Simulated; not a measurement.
**Angle-resolved view of the (110) face of bcc Rb (4-atom slab)**

Wanted: the bands by layer, the work function or ionisation potential, and valence spectra of the (110) face of bcc Rb (4-atom slab).

Calculated with an electronic-structure code; DFT, PBEsol, plane-wave PAW, default files, scalar-relativistic.

## Step 1: Set-up

The cell holds 4 atoms: 4 Rb. Its edges and angles: a = 4.854 Å, b = 7.927 Å, c = 27.890 Å, α = 90.0°, β = 90.0°, γ = 144.7°. It derives from Rb. How the cell was made: stoichiometric; both faces alike. Regions: L1, 1 atom (1 Rb); L2, 1 atom (1 Rb); L3, 1 atom (1 Rb); rest, 1 atom (1 Rb). Vacuum lies along c.

## Step 2: Relaxation

Levels and vacuum steps follow bond lengths, so the atoms are relaxed first. 2 atoms are held to stand for the bulk.

input.yaml

```yaml
crystal:
  lattice:
    - [4.8540723882, 0.0, 0.0]
    - [-6.4720965176, 4.5764633361, 0.0]
    - [0.0, 0.0, 27.8900005257]
  atoms:
    - { symbol: Rb, position: [0.0, 0.0, 0.713158844] }
    - { symbol: Rb, position: [0.0, 0.5, 0.571052948] }
    - { symbol: Rb, position: [0.0, 0.0, 0.428947052] }
    - { symbol: Rb, position: [0.0, 0.5, 0.286841156] }
kpoints:
  mp_grid: { grid: [10, 10, 1] }
scf:
  occupations: { method: fermi_dirac, width: 0.05 }
  n_extra_bands: 8
hamiltonian:
  xc: pbesol
  pseudopotentials: { kind: paw }
output:
  forces: true
  write_potential: true
  volumetric_format: []
relax:
  f_tol: 0.03
  max_steps: 45
  constraints: [{ sites: [1, 2] }]
```

The run is started by

```sh
$ dft run input.yaml --threads 4 --pin off --max-ram 10240MiB --backend cpu --events-out ev --progress --plain --runs-dir out
```

Numbers of over 12 decimals in the logs are rounded to 6 here.

Output:

```text
scf.n_extra_bands = 8 over 18 filled bands (N_el = 36.0): the run solves 26 bands
Engine: dft, x86_64-unknown-linux-gnu
Pseudopotentials: kind: paw
Pseudopotential: Rb, paw, valence charge 9, recommended cutoff 420 eV (normal), Rb.paw
Functional definition: PBEsol
  exchange = pbesol_x
  correlation = pbesol_c
Crystal: 4 atoms, lattice volume = 619.562 Å³
Basis set: ecut = 420 eV, 12101 PW (Γ), exchange–correlation on 72×108×384 points (8 copies of the dense FFT grid, shifted against one another)
Bands: 26, of which v1, the nominal top of the filled ones, is band 18 counted from 1 (17 counted from 0)
Symmetry: 8 space group operations
Space group: Cmme (ITA 67), of the structure as read, at distance tolerance 8.5e-5 Å
k-points: 31 of 100
Non-local potential: Rb, projectors of the file, l = 0: 3, l = 1: 2, l = 2: 2
PAW form: soft (Blöchl's): semilocal exchange-correlation on the pseudo side does not see the compensation charge
PAW frozen core: Rb, regenerated for the run's functional, and the local potential with it (the file was generated under x = pbe(κ = 0.804, μ = 0.219515), c = pbe(β = 0.066725))
PAW one-centre angular grid: Rb, 110 points (default); XC on 64 Gauss nodes
Initial density: superposition of atomic densities (neutral atoms: chi_scale 0, normalization atom), corrected by the library's trained network
Initial wavefunctions: pseudopotential atomic-orbital guess
Functional: x = pbesol(κ = 0.804, μ = 0.123457), c = pbesol(β = 0.046)
SCF iter   1: F=—  HF=-12867.726023 eV  |F-HF|=—  |Δ(HF+E_count)|=         —  Δρ=7.10e-4  dr2=8.84e-2  ethr=1.77e-3  ⟨swp⟩=11.5  Hψ=4968  notcnv=0  defer=4
preconditioner: auto → LDOS  [metal: Δε(μ)=0.036 eV  Ē_g=2.095 eV  σ=0.050 eV  W_gap=0.18  n_scr=60 (ndim 8)  ℏωp=3.0 eV  f_vac=0.391  D(μ)=3.96/eV (n_scr^D=8)  β→1.0]
SCF iter   2: F=—  HF=-12867.722105 eV  |F-HF|=—  |Δ(HF+E_count)|=   3.92e-3  Δρ=2.40e-4  dr2=1.88e-3  ethr=2.46e-4  ⟨swp⟩=3.1  Hψ=1295  notcnv=0  defer=6
SCF iter   3: F=—  HF=-12867.722409 eV  |F-HF|=—  |Δ(HF+E_count)|=   3.05e-4  Δρ=1.74e-4  dr2=4.16e-4  ethr=5.21e-6  ⟨swp⟩=2.3  Hψ=1281  notcnv=0  defer=6
SCF iter   4: F=—  HF=-12867.722354 eV  |F-HF|=—  |Δ(HF+E_count)|=   5.47e-5  Δρ=4.99e-5  dr2=5.65e-5  ethr=1.15e-6  ⟨swp⟩=2.1  Hψ=1179  notcnv=0  defer=6
iter 5 did not close the SCF: its close was put off for the readings that it lacked (scf_convergence_deferred on its scf_iter line)
SCF iter   5: F=-12867.722356 eV  HF=-12867.722356 eV  |F-HF|=4.92e-7  |Δ(HF+E_count)|=   1.22e-6  Δρ=9.99e-6  dr2=2.17e-6  ethr=1.57e-7  ⟨swp⟩=2.6  Hψ=1236  notcnv=0  defer=6
SCF iter   6: F=-12867.722356 eV  HF=-12867.722356 eV  |F-HF|=8.04e-8  |Δ(HF+E_count)|=   7.53e-7  Δρ=3.36e-6  dr2=2.26e-7  ethr=6.03e-9  ⟨swp⟩=8.7  Hψ=6110  notcnv=0
SCF 1 converged in 6 iterations: F = -12867.722356 eV  dr2 = 2.26e-7
  greatest PAW one-centre occupation: 0.975 electrons in one spin orbital (limit 2), on the Rb atom at site 3 (counted from 0), in its partial waves of l = 0
relax step   1: F+E_penalty+E_count = -12867.72235638 eV  Δ(F+E_penalty+E_count) = +0.000e0 eV  max|allowed force component| = 1.283e-2 eV/Å  Δτ_max = 0.0000 Å  (6 SCF iters, dr2 threshold 2.25e-5 eV, accepted)
Initial density: handed on by an earlier stage of this run
Initial wavefunctions: those handed on with the density
iter 1 solved again at ethr=6.24e-10 eV; its pass at ethr=3.10e-3 eV (dr2=2.25e-7 eV) is discarded
SCF iter   1: F=—  HF=-12867.722357 eV  |F-HF|=—  |Δ(HF+E_count)|=         —  Δρ=3.35e-6  dr2=2.26e-7  ethr=6.24e-10  ⟨swp⟩=1.0  Hψ=2362  notcnv=0  defer=5
preconditioner: auto → LDOS  [metal: Δε(μ)=0.035 eV  Ē_g=2.099 eV  σ=0.050 eV  W_gap=0.17  n_scr=60 (ndim 8)  ℏωp=3.0 eV  f_vac=0.392  D(μ)=3.97/eV (n_scr^D=8)  β→1.0]
SCF iter   2: F=-12867.722356 eV  HF=-12867.722356 eV  |F-HF|=4.15e-8  |Δ(HF+E_count)|=   8.74e-7  Δρ=2.31e-6  dr2=7.66e-8  ethr=2.78e-10  ⟨swp⟩=7.6  Hψ=5322  notcnv=0
SCF 2 converged in 2 iterations: F = -12867.722356 eV  dr2 = 7.66e-8
relax step   2: F+E_penalty+E_count = -12867.72235643 eV  Δ(F+E_penalty+E_count) = -4.995e-8 eV  max|allowed force component| = 1.280e-2 eV/Å  Δτ_max = 0.0000 Å  (2 SCF iters, accepted)
NSCF: frozen V_eff on 31 k-points
the band table was solved once a step of the walk had ended and its energy, with any forces and stress, was formed, with the checks that follow a solve (5190 applications of the Hamiltonian). They found nothing against the state; the energy, forces and stress were not computed again (output.eigenvalues in the input reference)
WARN: The output density's exchange-correlation potential varies sharply where the density is thin. Do not read a vacuum level from v_tot or v_xc, or from such a field of the output density. On a cell that repeats whose density bears no net charge and no dipole along the vacuum's axis use v_es (v_loc + v_h of the components); under efield.dipole_correction with no amplitude use v_es + v_field, which holds any externa [...]
SCF converged after 2 iterations
Free energy (F): -12867.722356 eV
Harris-Foulkes:  -12867.722356 eV  (|F-HF|=4.15e-8)
Internal energy: -12867.690149 eV  (E = F + TS)
E sigma→0 (E₀):  -12867.706253 eV
Entropy (-TS):   -0.032207 eV (-8.052 meV/atom)
Fermi energy:    0.223134 eV
--- Per-component energies (eV) ---
  E_band       = -538.615682
  E_kinetic    = 762.952284
  E_local      = -7698.506119  (includes V_loc(G=0)·N_el)
  E_nonlocal   = 700.575805
  E_hartree    = 3192.680170
  E_xc         = -510.566319
  E_vxc        = -536.488258  (∫ρ·V_xc dr)
  E_paw        = -10277.102493  (= ΣΔE_a)
  E_vpaw       = -152.515702  (= ΣTr[D̂ρ^β])
  E_aug_tail   = -0.000005  (compensation charges beyond the density's cutoff)
  E_ewald      = 961.781845
  E_core_change = 0.494683  (= ΣΔE_core)
  E_smearing   = -0.032207  (= −TS)
  E_closure    = 0.000000  (closes the sum)
  Σ components = -12867.722356   (vs F -12867.722356, Δ=0.00e0)
--- Forces (eV/Å), atoms counted from 1 ---
  atom   1  Rb     0.00000000    -0.00000000    -0.01279913
  atom   2  Rb    -0.00000000     0.00000000     0.00659312
  atom   3  Rb     0.00000000    -0.00000000    -0.00659312
  atom   4  Rb    -0.00000000     0.00000000     0.01279913
  max |Σ_I F_I| component: 3.23e-27 eV/Å
--- Band table (eV; the first three rows and the last of 31) ---
  k-point 0: bands = [... 14 lower, -12.6481, -12.6481, -1.6777, -1.3317, -0.7630, -0.0704, 0.9325, 1.3305, ... 4 higher]
  k-point 1: bands = [... 14 lower, -12.6519, -12.6511, -1.5872, -1.2436, -0.6770, 0.0154, 0.9743, 1.3914, ... 4 higher]
  k-point 2: bands = [... 14 lower, -12.6571, -12.6533, -1.3224, -0.9865, -0.4279, 0.2616, 1.0974, 1.5623, ... 4 higher]
  k-point 30: bands = [... 14 lower, -12.6944, -12.6623, 0.5790, 0.9260, 1.0533, 1.1460, 1.3335, 1.3423, ... 4 higher]
--- Relaxed structure (2 steps of the walk, 2 accepted, 0 SCFs on fresh bases) ---
  F+E_penalty+E_count = -12867.72235643 eV   max|allowed force component| = 1.280e-2 eV/Å
  atoms:
    - { symbol: Rb, position: [0.0, 0.0, 0.713158844] }
    - { symbol: Rb, position: [0.0, 0.5, 0.571052948] }
    - { symbol: Rb, position: [0.0, 0.0, 0.428947052] }
    - { symbol: Rb, position: [0.0, 0.5, 0.286841156] }
```

The job ended after 8.1 s (4 threads of Intel Xeon Platinum 8488C (Sapphire Rapids), shared host; peak memory 1.2 GiB; 31 s of CPU time).

No atom moved by 0.005 Å in the relaxation.

Numbers from this step:

```
free energy               : -12867.7224 eV
energy at zero smearing   : -12867.7063 eV
smearing term TS          : 0.03221 eV
Fermi energy              : 0.2231 eV
symmetry operations       : 8
work function, upper face : 2.279 eV
work function, lower face : 2.279 eV
```

## Step 3: Layer-resolved bands, DOS and potential

The main run: bands along the zone's path, each state's share in the top and middle regions, the DOS and the planar potential.

input.yaml, the sections that differ from step 2:

```yaml
kpoints:
  mp_grid: { grid: [14, 14, 1] }
scf:
  occupations: { method: fermi_dirac, width: 0.05 }
  n_extra_bands: 18
output:
  forces: true
  write_potential: true
  volumetric_format: []
  efg: { contact_densities: true }
  dos:
    projected: true
    de: 0.05
    e_range: [-30, 12]
    method: { smearing: { sigma: 0.15, scheme: gaussian } }
  eigenstates:
    kpoints:
      - [0.5, 0.0, 0.0]
      - [0.45833333, 0.0, 0.0]
      - [0.41666667, 0.0, 0.0]
      - [0.375, 0.0, 0.0]
      - [0.33333333, 0.0, 0.0]
      - [0.29166667, 0.0, 0.0]
      # [... 32 more points ...]
      - [0.05, 0.05, 0.0]
      - [0.025, 0.025, 0.0]
    e_range: [-8.0, 4.0]
    unfold:
      supercell_matrix: [[1, 0, 0], [0, 1, 0], [0, 0, 1]]
      layers:
        axis: 3
        edges: [0.143421, 0.357894, 0.428947, 0.571053, 0.642106, 0.856579]
# crystal, hamiltonian: as in step 2
# relax: removed
```

Output:

```text
[...]
Rb: output.efg is read without spin–orbit coupling, which moves field gradients at and beside such atoms by some per cent and up to a factor of two; PAW files take it under magnetization.noncollinear and magnetization.spin_orbit
[...]
Crystal: 4 atoms, lattice volume = 619.562 Å³
Basis set: ecut = 420 eV, 12101 PW (Γ), exchange–correlation on 72×108×384 points (8 copies of the dense FFT grid, shifted against one another)
Bands: 36, of which v1, the nominal top of the filled ones, is band 18 counted from 1 (17 counted from 0)
Symmetry: 8 space group operations
[...]
k-points: 57 of 196
[...]
SCF iter   1: F=—  HF=-12867.726899 eV  |F-HF|=—  |Δ(HF+E_count)|=         —  Δρ=7.03e-4  dr2=8.73e-2  ethr=1.77e-3  ⟨swp⟩=9.6  Hψ=12570  notcnv=0  defer=153
[...]
SCF iter   7: F=-12867.723709 eV  HF=-12867.723709 eV  |F-HF|=3.35e-8  |Δ(HF+E_count)|=   2.76e-8  Δρ=1.82e-6  dr2=4.05e-8  ethr=2.78e-10  ⟨swp⟩=20.0  Hψ=18428  notcnv=0
SCF 1 converged in 7 iterations: F = -12867.723709 eV  dr2 = 4.05e-8
[...]
NSCF: frozen V_eff on 40 k-points
[...]
SCF converged after 7 iterations
Free energy (F): -12867.723709 eV
[...]
Internal energy: -12867.692397 eV  (E = F + TS)
E sigma→0 (E₀):  -12867.708053 eV
Entropy (-TS):   -0.031312 eV (-7.828 meV/atom)
Fermi energy:    0.215664 eV
[...]
--- Forces (eV/Å), atoms counted from 1 ---
  atom   1  Rb     0.00000000    -0.00000000    -0.01376489
  atom   2  Rb    -0.00000000     0.00000000     0.00656955
  atom   3  Rb     0.00000000     0.00000000    -0.00656955
  atom   4  Rb    -0.00000000     0.00000000     0.01376489
  max |Σ_I F_I| component: 1.73e-18 eV/Å
--- PAW observables at the nuclei: V_zz in 10²¹ V/m², potentials from the cell's mean, atoms counted from 1 ---
  atom   1  Rb V_zz =    +1.188456   η = 0.2402   by run symmetry: allowed
            electrostatic potential = -5296.577362 V   contact ρ = 361354.808307 e/Å³
  atom   2  Rb V_zz =    -0.231117   η = 0.1749   by run symmetry: allowed
            electrostatic potential = -5296.786238 V   contact ρ = 361353.954469 e/Å³
  atom   3  Rb V_zz =    -0.231117   η = 0.1749   by run symmetry: allowed
            electrostatic potential = -5296.786238 V   contact ρ = 361353.954469 e/Å³
  atom   4  Rb V_zz =    +1.188456   η = 0.2402   by run symmetry: allowed
            electrostatic potential = -5296.577362 V   contact ρ = 361354.808307 e/Å³
--- Band table (eV; the first three rows and the last of 57) ---
  k-point 0: bands = [... 14 lower, -12.6471, -12.6470, -1.6759, -1.3299, -0.7613, -0.0690, 0.9335, 1.3314, ... 14 higher]
  k-point 1: bands = [... 14 lower, -12.6492, -12.6489, -1.6296, -1.2848, -0.7173, -0.0250, 0.9549, 1.3627, ... 14 higher]
  k-point 2: bands = [... 14 lower, -12.6536, -12.6513, -1.4924, -1.1513, -0.5874, 0.1041, 1.0185, 1.4541, ... 14 higher]
  k-point 56: bands = [... 14 lower, -12.6934, -12.6610, 0.5809, 0.9278, 1.0551, 1.1479, 1.3353, 1.3442, ... 14 higher]
```

Run time: 19 s. Hardware: 4 threads; peak memory 1.6 GiB.

This step gave:

```
free energy                                    : -12867.7237 eV
energy at zero smearing                        : -12867.7081 eV
smearing term TS                               : 0.03131 eV
Fermi energy                                   : 0.2157 eV
zero of energy                                 : Fermi level
share of occupied states in no projected shell : 0.0032 of the occupied states in the window
DOS at the Fermi level                         : 3.807 states/eV/cell
work function, upper face                      : 2.284 eV
work function, lower face                      : 2.284 eV
```

A(k,E), total over k along the path and E. Zero: Fermi level.

Values in eV⁻¹, 12 rows by 16 columns, each cell a mean:
```
4.90 3.56 4.49 4.13 4.29 3.41 2.27 3.07 5.59 5.57 3.82 4.15 3.99 4.41 3.71 2.51
4.00 4.48 4.63 3.76 3.56 4.32 4.00 4.24 4.51 4.13 4.45 4.47 4.07 3.28 4.30 4.08
5.23 5.74 3.24 2.02 1.99 3.04 3.92 3.97 3.04 3.77 4.51 3.57 2.10 1.96 2.55 3.88
2.35 2.27 1.66 1.26 1.25 1.65 3.44 2.78 1.85 2.07 3.14 1.86 1.30 1.21 1.45 2.94
0.30 0.51 1.78 1.52 1.51 1.83 1.01 1.33 1.79 1.37 0.58 1.74 1.55 1.52 1.72 1.33
0.12 0.13 0.68 1.74 1.76 0.83 0.17 0.18 0.25 0.19 0.14 0.49 1.63 1.81 1.21 0.22
0.07 0.07 0.12 0.30 0.31 0.12 0.08 0.08 0.09 0.08 0.07 0.10 0.24 0.35 0.16 0.08
0.04 0.04 0.06 0.08 0.08 0.06 0.05 0.05 0.05 0.05 0.05 0.05 0.07 0.08 0.06 0.05
0.03 0.03 0.04 0.04 0.04 0.04 0.03 0.03 0.03 0.03 0.03 0.03 0.04 0.04 0.04 0.03
0.02 0.02 0.03 0.03 0.03 0.02 0.02 0.02 0.02 0.02 0.02 0.02 0.03 0.03 0.03 0.02
0.02 0.02 0.02 0.02 0.02 0.02 0.02 0.02 0.02 0.02 0.02 0.02 0.02 0.02 0.02 0.02
0.01 0.01 0.02 0.02 0.01 0.01 0.01 0.01 0.02 0.01 0.01 0.01 0.01 0.02 0.01 0.01
```
Columns: k along the path (Å⁻¹) from 0 to 4.22 (not evenly spaced); rows upwards: E (eV) from -7.7 to 3.60.

A(k,E), top over k along the path and E. Zero: Fermi level.

Ten even steps from '_' (0.00 eV⁻¹) to '@' (1.86 eV⁻¹), each cell a mean:
```
**++==****++==++++==--::..::==**####++++**++====++++==--::..
@@**==++**==++++++++++++++++**####%%%%++==++++++++++++++++++
==**####++**++--==++++++==++**++++==********++++--==++++++++
##%%@@##**==::::::==++++++++++++******####**++::::::::++++++
**##%%##==--::::::--==********==--==####**++----::::--==++**
******--::::::--::::::==++++==------==**++--::::----::::==++
::..::--::::........::--++++--::::::--==--::::........::--++
______::::::......::::--::::--------::..::::::........::--::
________::::::::::::::..____........______::::::::::::::::__
__________::::::::::..______________________::::::::::::____
____________::::::..__________________________..::::..______
____________________________________________________________
____________________________________________________________
____________________________________________________________
____________________________________________________________
____________________________________________________________
____________________________________________________________
____________________________________________________________
____________________________________________________________
____________________________________________________________
____________________________________________________________
____________________________________________________________
```
Columns: k along the path (Å⁻¹) from 0 to 4.22 (not evenly spaced); rows upwards: E (eV) from -7.7 to 3.60.

A(k,E), middle over k along the path and E. Zero: Fermi level.

Ten even steps from '_' (0.00 eV⁻¹) to '@' (1.58 eV⁻¹), each cell a mean:
```
%%**++======**##**--..____..--==##**----++====++##**++::____
##--::--======++++++==--::::--++@@%%++======++++++++++++--::
====--++++**++====++++++********====**====++**++====++++++**
::++******==::..::--++========++************++::....::++++==
%%%%@@%%++::......::==++==++++==--==******++--::....::--++++
##%%%%==::..........::==++====::::::==**++::..........::--==
--------::....____..::==**++----------++==::....____....--++
______::::::......::::--------::::::--..::::::........::::--
______..::::::::::::::::____::----::______::::::::::::::::__
________..::......::::____________________..::::....::::____
__________..::----..________________________..::----::______
______________..____________________________________________
____________________________________________________________
____________________________________________________________
____________________________________________________________
____________________________________________________________
____________________________________________________________
____________________________________________________________
____________________________________________________________
____________________________________________________________
____________________________________________________________
____________________________________________________________
```
Columns: k along the path (Å⁻¹) from 0 to 4.22 (not evenly spaced); rows upwards: E (eV) from -7.7 to 3.60.

(Part 1 of 2 ends here.)

[Logs are printed without paths, hosts, clocks, repeated set-up lines and the standing remarks that a program may print on its own settings, such as how far it seeks lower states.]

[Hosts, paths, dates, database ids (printed as entryN), source tags and the programs' standing remarks are cut or masked in the printed files.]

[Maps of the electrostatic potential energy from the program leave out the sawtooth potential of an applied field or a dipole correction, so their vacuum need not be flat; work functions include it.]
